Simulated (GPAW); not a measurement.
# P K-edge XANES of AlP (F-43m), part 2 of 3

How does the P K edge of AlP (F-43m) move when the bonds are compressed or stretched?

GPAW 26.7.0; X-ray absorption from dipole matrix elements to empty bands, plane-wave PAW LDA.

So far. Step 2 (Ground state of the crystal): The mesh shows a gap of 1.44 eV, so the hole is first treated in a charged cell, without the excited electron.

The database entry behind the starting cell differs from later determinations by our own check (0.1 to 0.3 % short, probably kX units), so it need not match the best structure at ambient conditions.

**4. Spectrum with FCH, P atom 1**

The holes are 5.5 Å apart. In GPAW the data set carries the hole's charge, so charge=0 means a charged cell and charge=-1 a neutral one. The excited electron is left out and a uniform background balances the charge. After the field has converged, empty bands are computed with the density fixed and the dipole matrix elements are summed.

The absorber has 4 Al at 2.36 Å (tetrahedral, site symmetry -43m).

File xas.py:

```python
import numpy as np
from ase import Atoms
from ase.parallel import parprint, paropen
from gpaw import GPAW, PW, FermiDirac, Mixer, MixerDif, setup_paths
from gpaw.test import gen
setup_paths.insert(0, '.')
gen('P', name='fch1s', xcname='LDA', corehole=(1, 0, 1), write_xml=True)
from gpaw.mpi import world
world.barrier()

atoms = Atoms('P4Al4',
    cell=[[0, -5.451, 0],
     [-5.451, 0, 0],
     [0, 0, -5.451]],
    scaled_positions=[[0.25, 0.25, 0.25],
     [0.75, 0.25, 0.75],
     [0.25, 0.75, 0.75],
     [0.75, 0.75, 0.25],
     [0, 0, 0],
     [0.5, 0, 0.5],
     [0, 0.5, 0.5],
     [0.5, 0.5, 0]],
    pbc=True)
atoms.calc = calc = GPAW(legacy_gpaw=True, mode=PW(430, force_complex_dtype=True), xc='LDA', setups={0: 'fch1s'},
    kpts={'size': (3, 3, 3), 'gamma': True}, occupations=FermiDirac(0.02),
    charge=0, mixer=Mixer(0.1, 5, 50), maxiter=150,
    convergence={'density': 0.0001, 'eigenstates': 1e-6}, txt='scf.txt')
energy = atoms.get_potential_energy() + calc.get_reference_energy()
ef = calc.get_fermi_level()
out = dict(energy=energy, fermi=ef, forces=atoms.get_forces().tolist())
parprint(f'all-electron energy {energy:.4f} eV, Fermi level {ef:.4f} eV')
ev = np.array([[calc.get_eigenvalues(k, s) for k in range(len(calc.get_ibz_k_points()))] for s in range(calc.get_number_of_spins())])
out['homo'], out['lumo'], out['counts'] = ev[ev < ef].max(), ev[ev > ef].min(), sorted(set((ev < ef).sum((0, 2)).tolist()))
out['filled'] = (ev[:, 0] < ef).sum(1).tolist()

from ase.units import Ha
from gpaw.xas import dipole_matrix_elements
nb = int(calc.get_number_of_electrons() / 2) + 99
top, nb = nb, nb + 8 + nb // 12
nscf = calc.fixed_density(kpts={'size': (5, 5, 5), 'gamma': True}, nbands=nb,
    convergence={'bands': top, 'eigenstates': 5e-3}, maxiter=60, txt='nscf.txt')
cell = atoms.cell.array
ops = [cell.T @ U.T @ np.linalg.inv(cell.T) for U in nscf.wfs.kd.symmetry.op_scc]
filled = [16]  # bands filled in the ground state, by spin
E = np.arange(-6, 34, 0.1)
fwhm = np.interp(E, [4, 25], [0.9, 3.5])
Y, X, zero, highest = 0, 0, 1e9, 1e9
for spin in range(nscf.get_number_of_spins()):
    wfs = nscf.wfs
    mine = wfs.bd.get_slice()  # this rank's bands
    A = dipole_matrix_elements(wfs.setups[0])
    eps = np.zeros((wfs.kd.nibzkpts, nb))
    d = np.zeros((3, A.shape[1], wfs.kd.nibzkpts, nb), complex)
    for kpt in wfs.kpt_u:
        if kpt.s == spin and 0 in kpt.P_ani:
            eps[kpt.k, mine] = kpt.eps_n * Ha
            d[:, :, kpt.k, mine] = (kpt.weight * wfs.nspins / 2) ** 0.5 * np.inner(A, kpt.P_ani[0])
    world.sum(eps)
    world.sum(d)
    T = np.einsum('amkn,bmkn->abkn', d, d.conj()).real
    T = sum(np.einsum('ai,ijkn,bj->abkn', R, T, R) for R in ops) / len(ops)
    empty = np.ones_like(eps, bool) & (np.arange(nb) >= filled[spin])
    zero, highest = min(zero, eps[empty].min()), min(highest, eps[:, top - 1].min())
    lines = [(eps, T, empty)] if spin == 0 else lines + [(eps, T, empty)]
for eps, T, empty in lines:
    f = np.einsum('aakn->akn', T).reshape(3, -1)
    x = eps.ravel() - zero
    w = np.interp(x, E, fwhm) / 2.35482
    g = np.exp(-0.5 * ((E[:, None] - x) / w) ** 2) / (w * (2 * np.pi) ** 0.5)
    Y = Y + (f * empty.ravel()) @ g.T
    X = X + (f * ~empty.ravel()) @ g.T
out.update(E=E.round(2).tolist(), xas=Y.tolist(), xes=X.tolist(), zero=zero, valid=highest - zero, nk=len(eps), nb=nb)
for i in range(0, len(E), 10):
    parprint(f'{E[i]:7.2f}', *(f'{v:10.3e}' for v in Y[:, i]))
import json
with paropen('out.json', 'w') as f:
    json.dump(out, f)
```

On the command line:

```bash
OMP_NUM_THREADS=1 mpirun -n 4 gpaw python xas.py
```

Numbers of over 12 decimals in the logs are rounded to 6 here.

Log:

```text
Input parameters:
  convergence: {density: 0.0001,
                eigenstates: 1e-06}
  kpts: {gamma: True,
         size: (3, 3, 3)}
  maxiter: 150
  mixer: {backend: pulay,
          beta: 0.1,
          method: separate,
          nmaxold: 5,
          weight: 50}
  mode: {ecut: 430.0,
         force_complex_dtype: True,
         name: pw}
  occupations: {fixmagmom: False,
                name: fermi-dirac,
                width: 0.02}
  setups: {0: fch1s}

Initialize ...

[... PAW data sets ...]

Reference energy: -61246.547310  # eV

Spin-paired calculation

[... convergence settings ...]
Symmetries present (total): 6
  [... symmetry matrices ...]

27 k-points: 3 x 3 x 3 Monkhorst-Pack grid
6 k-points in the irreducible part of the Brillouin zone
       k-points in crystal coordinates                weights
   0:     0.00000000    0.00000000    0.00000000          1/27
   1:     0.33333333    0.00000000   -0.33333333          6/27
   2:     0.33333333    0.00000000    0.00000000          6/27
   3:     0.33333333    0.33333333   -0.33333333          6/27
   4:     0.33333333    0.33333333    0.00000000          6/27
   5:     0.33333333    0.33333333    0.33333333          2/27

Wave functions: Plane wave expansion
  Cutoff energy: 430.000 eV
  Number of coefficients (min, max): 3239, 3289
  Pulay-stress correction: 0.000000 eV/Ang^3 (de/decut=0.000000)
  Using FFTW library
  Wavefunction extrapolation:
    Improved wavefunction reuse through dual PAW basis

Occupation numbers: Fermi-Dirac:
  width: 0.0200  # eV

Eigensolver
   Davidson(niter=2)

Densities:
  Coarse grid: 27*27*27 grid
  Fine grid: 54*54*54 grid
  Total Charge: 1.000000

Density mixing:
  Method: separate
  Backend: pulay
  Linear mixing parameter: 0.1
  old densities: 5
  Width of damping distribution: 1.1
  Damping of long wavelength oscillations: 50

[... Hamiltonian set-up ...]
Number of atoms: 8
Number of atomic orbitals: 32
Number of bands in calculation: 24
Number of valence electrons: 32
Bands to converge: occupied

... initialized

Initializing position-dependent things.

Density initialized from atomic densities
Creating initial wave functions:
  24 bands from LCAO basis set

                    Al
           Al
                P
             Al
       P
                  Al
         P
              P

Atomic positions and initial magnetic moments

Positions:
   0 P     -1.362750   -1.362750   -1.362750    ( 0.0000,  0.0000,  0.0000)
   1 P     -1.362750   -4.088250   -4.088250    ( 0.0000,  0.0000,  0.0000)
   2 P     -4.088250   -1.362750   -4.088250    ( 0.0000,  0.0000,  0.0000)
   3 P     -4.088250   -4.088250   -1.362750    ( 0.0000,  0.0000,  0.0000)
   4 Al     0.000000    0.000000    0.000000    ( 0.0000,  0.0000,  0.0000)
   5 Al     0.000000   -2.725500   -2.725500    ( 0.0000,  0.0000,  0.0000)
   6 Al    -2.725500    0.000000   -2.725500    ( 0.0000,  0.0000,  0.0000)
   7 Al    -2.725500   -2.725500    0.000000    ( 0.0000,  0.0000,  0.0000)

Unit cell:
           periodic     x           y           z      points  spacing
  1. axis:    yes    0.000000   -5.451000    0.000000    27     0.2019
  2. axis:    yes   -5.451000    0.000000    0.000000    27     0.2019
  3. axis:    yes    0.000000    0.000000   -5.451000    27     0.2019

  Lengths:   5.451000   5.451000   5.451000
  Angles:   90.000000  90.000000  90.000000

Effective grid spacing dv^(1/3) = 0.2019

iter:   1   -64.595911
iter:   2   -63.647812   -1.76  -0.75
iter:   3   -62.206839   -1.31  -0.80
iter:   4   -62.182707   -2.65  -1.08
iter:   5   -62.145497   -2.55  -1.21
iter:   6   -62.143786   -2.73  -1.82
iter:   7   -62.130096c  -3.41  -2.02
iter:   8   -62.131800c  -4.37  -2.57
iter:   9   -62.129710c  -4.05  -2.40
iter:  10   -62.129684c  -5.53  -3.18
iter:  11   -62.129675c  -6.77c -3.41
iter:  12   -62.129671c  -6.53c -3.51
iter:  13   -62.129669c  -6.90c -3.85
iter:  14   -62.129670c  -7.02c -3.97
iter:  15   -62.129669c  -7.31c -3.91
iter:  16   -62.129669c  -7.81c -4.19c

Converged after 16 iterations.

Dipole moment: (0.208529, 0.208529, 0.208528) |e|*Ang

Energy contributions relative to reference atoms: (reference = -61246.547310)

Kinetic:        +37.498268
Potential:      -49.933721
External:        +0.000000
XC:             -49.584871
Entropy (-ST):   -0.000000
Local:           -0.109345
SIC:             +0.000000
--------------------------
Free energy:    -62.129669
Extrapolated:   -62.129669

Showing only first 2 kpts
 Kpt  Band  Eigenvalues  Occupancy
  0    14      3.87628    2.00000
  0    15      3.87628    2.00000
  0    16      5.46861    0.00000
  0    17      5.64312    0.00000

  1    14      2.71038    2.00000
  1    15      3.64995    2.00000
  1    16      6.79043    0.00000
[...]
Fermi level: 4.42671

Gap: 1.592 eV
Transition (v -> c):
  (s=0, k=0, n=15, [0.00, 0.00, 0.00]) -> (s=0, k=0, n=16, [0.00, 0.00, 0.00])
No difference between direct/indirect transitions

Forces in eV/Ang:
  0 P    -0.00001   -0.00001   -0.00001
  1 P    -0.00000    0.00000    0.00000
  2 P     0.00000   -0.00000    0.00000
  3 P     0.00000    0.00000   -0.00000
  4 Al    0.39615    0.39615    0.39615
  5 Al    0.39614   -0.39614   -0.39614
  6 Al   -0.39614    0.39614   -0.39614
  7 Al   -0.39614   -0.39614    0.39614
Scalar-relativistic atomic LDA calculation for P (Phosphorus, Z=15)
Core hole in 1s state (1s occupation: 1.0)
450 radial gridpoints.
|------------------------------------------------|
|------------------------------------------------|
[... the atom generator's iteration count ...]

Energy contributions:
-------------------------
Kinetic:     +261.768075
XC:           -17.966184
Potential:   -505.274962
-------------------------
Total:       -261.473071

state      eigenvalue         ekin         rmax
-----------------------------------------------
1s^1.0 :   -82.316117   109.824186        0.067
2s^2.0 :    -7.841975    17.549438        0.402
2p^6.0 :    -6.203561    17.373857        0.327
3s^2.0 :    -0.984498     2.880452        1.418
3p^3.0 :    -0.625684     2.280322        1.541
-----------------------------------------------
(units: Bohr and Hartree)

Generating PAW setup
Kinetic energy of the core from tauc = 249.749155
Cutoffs:
rc(s)=1.800
rc(p)=1.800
rc(d)=1.800
rc(vbar)=1.620
rc(comp)=1.800
rc(nct)=1.800

Kinetic energy of the core states: 249.166204
Charge: 1.0
Core electrons: 9.0
Valence electrons: 5.0
Pseudo-core charge: 0.082129
Shape function alpha=3.086
Pseudo-electron charge 5.474914
state    eigenvalue         norm
--------------------------------
3s(2) :    -0.984498     1.193424
*s    :     0.015502
3p(3) :    -0.625684     1.001979
*p    :     0.374316
*d    :     0.000000
--------------------------------

Diagonalizing with gridspacing h=0.050

state   all-electron     PAW
-------------------------------
3s:      -0.984498    -0.984928
3p:      -0.625684    -0.626173
*d:                   -0.152187
*f:                   -0.017358
-------------------------------
all-electron energy -61308.6770 eV, Fermi level 4.4267 eV
[...]
31.00  2.256e-06  2.256e-06  2.256e-06
  32.00  1.974e-06  1.974e-06  1.974e-06
  33.00  1.927e-06  1.927e-06  1.927e-06
```

Elapsed: 22 s, on 4 MPI ranks of Intel Xeon Platinum 8559C (Emerald Rapids), shared host; peak memory 0.27 GiB; 88 s of CPU time.

The P K spectrum, P atom 1, full core hole (charged cell) (energy from the lowest empty level; intensity scaled to a mean of 1 over the first 20 eV):

| E (eV) | intensity |
| --- | --- |
| -2.0 | 0.00 |
| -1.5 | 0.00 |
| -1.0 | 0.00 |
| -0.5 | 0.00 |
| 0.0 | 0.02 |
| 0.5 | 0.14 |
| 1.0 | 0.48 |
| 1.5 | 1.06 |
| 2.0 | 1.12 |
| 2.5 | 1.00 |
| 3.0 | 1.18 |
| 3.5 | 1.64 |
| 4.0 | 1.44 |
| 4.5 | 1.21 |
| 5.0 | 1.37 |
| 5.5 | 1.41 |
| 6.0 | 1.32 |
| 6.5 | 1.30 |
| 7.0 | 1.37 |
| 7.5 | 1.31 |
| 8.0 | 1.08 |
| 8.5 | 0.93 |
| 9.0 | 0.90 |
| 9.5 | 0.89 |
| 10.0 | 0.82 |
| 10.5 | 0.76 |
| 11.0 | 0.83 |
| 11.5 | 0.97 |
| 12.0 | 1.08 |
| 12.5 | 1.10 |
| 13.0 | 1.05 |
| 13.5 | 0.97 |
| 14.0 | 0.91 |
| 14.5 | 0.88 |
| 15.0 | 0.89 |
| 15.5 | 0.91 |
| 16.0 | 0.91 |
| 16.5 | 0.90 |
| 17.0 | 0.90 |
| 17.5 | 0.91 |
| 18.0 | 0.92 |
| 18.5 | 0.91 |
| 19.0 | 0.87 |
| 19.5 | 0.82 |
| 20.0 | 0.77 |
| 20.5 | 0.72 |
| 21.0 | 0.67 |
| 21.5 | 0.63 |
| 22.0 | 0.61 |
| 22.5 | 0.63 |
| 23.0 | 0.67 |
| 23.5 | 0.74 |
| 24.0 | 0.83 |
| 24.5 | 0.90 |
| 25.0 | 0.96 |
| 25.5 | 0.98 |
| 26.0 | 0.97 |
| 26.5 | 0.95 |
| 27.0 | 0.92 |
| 27.5 | 0.89 |
| 28.0 | 0.87 |
| 28.5 | 0.83 |
| 29.0 | 0.79 |
| 29.5 | 0.74 |

Main maxima below 24 eV (height): 1.8 eV (1.16), 3.6 eV (1.66), 5.3 eV (1.42), 7.1 eV (1.37), 12.4 eV (1.11) and 18.0 eV (0.92). A K edge sees empty p states on the absorber.

The hole costs E(hole) − E(ground) = 2140.95 eV, and the lowest empty level of the hole cell on the spectrum's mesh lies at 5.47 eV, which puts the zero at 2146.41 eV. One term is added: -15.84 eV, since the hole is spin-paired here and a spin-polarised one costs that much less in the free atom (computed apart). The photon energy is then 2130.57 eV. The functional and the charged cell's background leave an error in such absolute values: in the free atom LDA prices this hole 8.5 eV below PBE (computed apart), and PBE is itself good to a few eV.

**5. Reference energy of the supercell**

The cell changes for the next run, so it gets a reference energy of its own.

The cell differs from the one that the last finished run ended in (a 5.451 → 5.340 Å, b 5.451 → 5.340 Å, c 5.451 → 5.340 Å).

File scf.py:

```python
import numpy as np
from ase import Atoms
from ase.parallel import parprint, paropen
from gpaw import GPAW, PW, FermiDirac, Mixer, MixerDif, setup_paths
from gpaw.test import gen
setup_paths.insert(0, '.')
gen('P', name='nch1s', xcname='LDA', corehole=(1, 0, 0), write_xml=True)
from gpaw.mpi import world
world.barrier()

atoms = Atoms('P4Al4',
    cell=[[0, -5.33972388, 0],
     [-5.33972388, 0, 0],
     [0, 0, -5.33972388]],
    scaled_positions=[[0.25, 0.25, 0.25],
     [0.75, 0.25, 0.75],
     [0.25, 0.75, 0.75],
     [0.75, 0.75, 0.25],
     [0, 0, 0],
     [0.5, 0, 0.5],
     [0, 0.5, 0.5],
     [0.5, 0.5, 0]],
    pbc=True)
atoms.calc = calc = GPAW(legacy_gpaw=True, mode=PW(430, force_complex_dtype=True), xc='LDA', setups={0: 'nch1s'},
    kpts={'size': (3, 3, 3), 'gamma': True}, occupations=FermiDirac(0.02),
    charge=0, mixer=Mixer(0.1, 5, 50), maxiter=150,
    convergence={'density': 0.0001, 'eigenstates': 1e-6}, txt='scf.txt')
energy = atoms.get_potential_energy() + calc.get_reference_energy()
ef = calc.get_fermi_level()
out = dict(energy=energy, fermi=ef, forces=atoms.get_forces().tolist())
parprint(f'all-electron energy {energy:.4f} eV, Fermi level {ef:.4f} eV')
ev = np.array([[calc.get_eigenvalues(k, s) for k in range(len(calc.get_ibz_k_points()))] for s in range(calc.get_number_of_spins())])
out['homo'], out['lumo'], out['counts'] = ev[ev < ef].max(), ev[ev > ef].min(), sorted(set((ev < ef).sum((0, 2)).tolist()))
out['filled'] = (ev[:, 0] < ef).sum(1).tolist()
import json
with paropen('out.json', 'w') as f:
    json.dump(out, f)
```

On the command line:

```bash
OMP_NUM_THREADS=1 mpirun -n 4 gpaw python scf.py
```

Log:

```text
Input parameters:
  convergence: {density: 0.0001,
                eigenstates: 1e-06}
  kpts: {gamma: True,
         size: (3, 3, 3)}
  maxiter: 150
  mixer: {backend: pulay,
          beta: 0.1,
          method: separate,
          nmaxold: 5,
          weight: 50}
  mode: {ecut: 430.0,
         force_complex_dtype: True,
         name: pw}
  occupations: {fixmagmom: False,
                name: fermi-dirac,
[...]
--------------------------------
3s(2) :    -0.515028     1.126397
*s    :     0.484972
3p(3) :    -0.205646     1.006802
*p    :     0.794354
*d    :     0.000000
--------------------------------

Diagonalizing with gridspacing h=0.050

state   all-electron     PAW
-------------------------------
3s:      -0.515028    -0.515337
3p:      -0.205646    -0.205904
*d:                    0.038554
*f:                    0.072541
-------------------------------
all-electron energy -63449.4837 eV, Fermi level 5.1888 eV
[key lines of the parts left out:]
Converged after 12 iterations.
Dipole moment: (-0.000005, -0.000005, -0.000005) |e|*Ang
Free energy:    -45.375207
Fermi level: 5.18881
```

Elapsed: 4.5 s, on 4 MPI ranks; peak memory 0.19 GiB; 17 s of CPU time.

Reference energy: -63449.484 eV with the cores included.

**6. Spectrum with FCH, P atom 1**

Shorter bonds are expected to push antibonding states and scattering resonances up, and longer ones down; the cell is scaled to test that.

Changed against the first core-hole run: volume scale from 1 to 0.94.

Changes to xas.py since step 4:

```diff
@@ -11,5 +11,5 @@
 atoms = Atoms('P4Al4',
-    cell=[[0, -5.451, 0],
-     [-5.451, 0, 0],
-     [0, 0, -5.451]],
+    cell=[[0, -5.33972388, 0],
+     [-5.33972388, 0, 0],
+     [0, 0, -5.33972388]],
     scaled_positions=[[0.25, 0.25, 0.25],
@@ -37,3 +37,3 @@
 from gpaw.xas import dipole_matrix_elements
-nb = int(calc.get_number_of_electrons() / 2) + 99
+nb = int(calc.get_number_of_electrons() / 2) + 94
 top, nb = nb, nb + 8 + nb // 12
```

On the command line:

```bash
OMP_NUM_THREADS=1 mpirun -n 4 gpaw python xas.py
```

Log:

```text
Input parameters:
  convergence: {density: 0.0001,
                eigenstates: 1e-06}
  kpts: {gamma: True,
         size: (3, 3, 3)}
  maxiter: 150
  mixer: {backend: pulay,
          beta: 0.1,
          method: separate,
          nmaxold: 5,
          weight: 50}
  mode: {ecut: 430.0,
         force_complex_dtype: True,
         name: pw}
  occupations: {fixmagmom: False,
                name: fermi-dirac,
[...]
*p    :     0.374316
*d    :     0.000000
--------------------------------

Diagonalizing with gridspacing h=0.050

state   all-electron     PAW
-------------------------------
3s:      -0.984498    -0.984928
3p:      -0.625684    -0.626173
*d:                   -0.152187
*f:                   -0.017358
-------------------------------
all-electron energy -61309.1863 eV, Fermi level 4.9557 eV
[...]
32.00  2.388e-06  2.388e-06  2.388e-06
  33.00  2.020e-06  2.020e-06  2.020e-06
[key lines of the parts left out:]
Converged after 14 iterations.
Dipole moment: (0.206372, 0.206372, 0.206372) |e|*Ang
Free energy:    -62.638969
Fermi level: 4.95575
```

Wall time 20 s (4 MPI ranks); peak memory 0.26 GiB; 81 s of CPU time.

| E (eV) | first run | this run |
| --- | --- | --- |
| -2.0 | 0.00 | 0.00 |
| -1.0 | 0.00 | 0.00 |
| 0.0 | 0.02 | 0.01 |
| 1.0 | 0.48 | 0.29 |
| 2.0 | 1.12 | 1.06 |
| 3.0 | 1.18 | 0.96 |
| 4.0 | 1.44 | 1.49 |
| 5.0 | 1.37 | 1.23 |
| 6.0 | 1.32 | 1.43 |
| 7.0 | 1.37 | 1.26 |
| 8.0 | 1.08 | 1.26 |
| 9.0 | 0.90 | 0.94 |
| 10.0 | 0.82 | 0.98 |
| 11.0 | 0.83 | 0.82 |
| 12.0 | 1.08 | 0.99 |
| 13.0 | 1.05 | 1.11 |
| 14.0 | 0.91 | 1.01 |
| 15.0 | 0.89 | 0.91 |
| 16.0 | 0.91 | 0.93 |
| 17.0 | 0.90 | 0.93 |
| 18.0 | 0.92 | 0.93 |
| 19.0 | 0.87 | 0.93 |
| 20.0 | 0.77 | 0.87 |
| 21.0 | 0.67 | 0.76 |
| 22.0 | 0.61 | 0.66 |
| 23.0 | 0.67 | 0.60 |
| 24.0 | 0.83 | 0.65 |
| 25.0 | 0.96 | 0.81 |
| 26.0 | 0.97 | 0.97 |
| 27.0 | 0.92 | 1.03 |
| 28.0 | 0.87 | 0.99 |
| 29.0 | 0.79 | 0.92 |

Against the first run the r.m.s. difference is 11 %. The highest intensity below 16 eV goes from 3.6 eV (1.66) to 3.8 eV (1.54).

The photon energy of the zero moves by -0.16 eV.

**7. Supercell without a hole, the energy reference**

The cell changes for the next run, so it gets a reference energy of its own.

The cell differs from the one that the last finished run ended in (a 5.340 → 5.396 Å, b 5.340 → 5.396 Å, c 5.340 → 5.396 Å).

Changes to scf.py since step 5:

```diff
@@ -11,5 +11,5 @@
 atoms = Atoms('P4Al4',
-    cell=[[0, -5.33972388, 0],
-     [-5.33972388, 0, 0],
-     [0, 0, -5.33972388]],
+    cell=[[0, -5.39593563, 0],
+     [-5.39593563, 0, 0],
+     [0, 0, -5.39593563]],
     scaled_positions=[[0.25, 0.25, 0.25],
```

On the command line:

```bash
OMP_NUM_THREADS=1 mpirun -n 4 gpaw python scf.py
```

Log:

```text
Input parameters:
  convergence: {density: 0.0001,
                eigenstates: 1e-06}
  kpts: {gamma: True,
         size: (3, 3, 3)}
  maxiter: 150
  mixer: {backend: pulay,
          beta: 0.1,
          method: separate,
          nmaxold: 5,
          weight: 50}
  mode: {ecut: 430.0,
         force_complex_dtype: True,
         name: pw}
  occupations: {fixmagmom: False,
                name: fermi-dirac,
[...]
--------------------------------
3s(2) :    -0.515028     1.126397
*s    :     0.484972
3p(3) :    -0.205646     1.006802
*p    :     0.794354
*d    :     0.000000
--------------------------------

Diagonalizing with gridspacing h=0.050

state   all-electron     PAW
-------------------------------
3s:      -0.515028    -0.515337
3p:      -0.205646    -0.205904
*d:                    0.038554
*f:                    0.072541
-------------------------------
all-electron energy -63449.6002 eV, Fermi level 4.9017 eV
[key lines of the parts left out:]
Converged after 12 iterations.
Dipole moment: (0.000024, 0.000024, 0.000024) |e|*Ang
Free energy:    -45.491749
Fermi level: 4.90169
```

Elapsed: 4.5 s, on 4 MPI ranks; peak memory 0.19 GiB.

Reference energy: -63449.600 eV with the cores included.

[end of part 2 of 3]

[Banner, clock and machine lines of the logs are left out without a mark of their own.]

[Logs are printed without paths, hosts, clocks, repeated set-up lines and the standing remarks that a program may print on its own settings, such as how far it seeks lower states.]

[Hosts, paths, dates, database ids (printed as entryN), source tags and the programs' standing remarks are cut or masked in the printed files.]

[Lists of maxima count a maximum above −3 eV only where it reaches 4 % of the highest in the window and stands out from its surroundings by 2 % of it (1.5 % where it reaches 55 %); shoulders and weaker maxima are passed over, and of the rest the first, up to two pre-edge ones and the few strongest are named.]
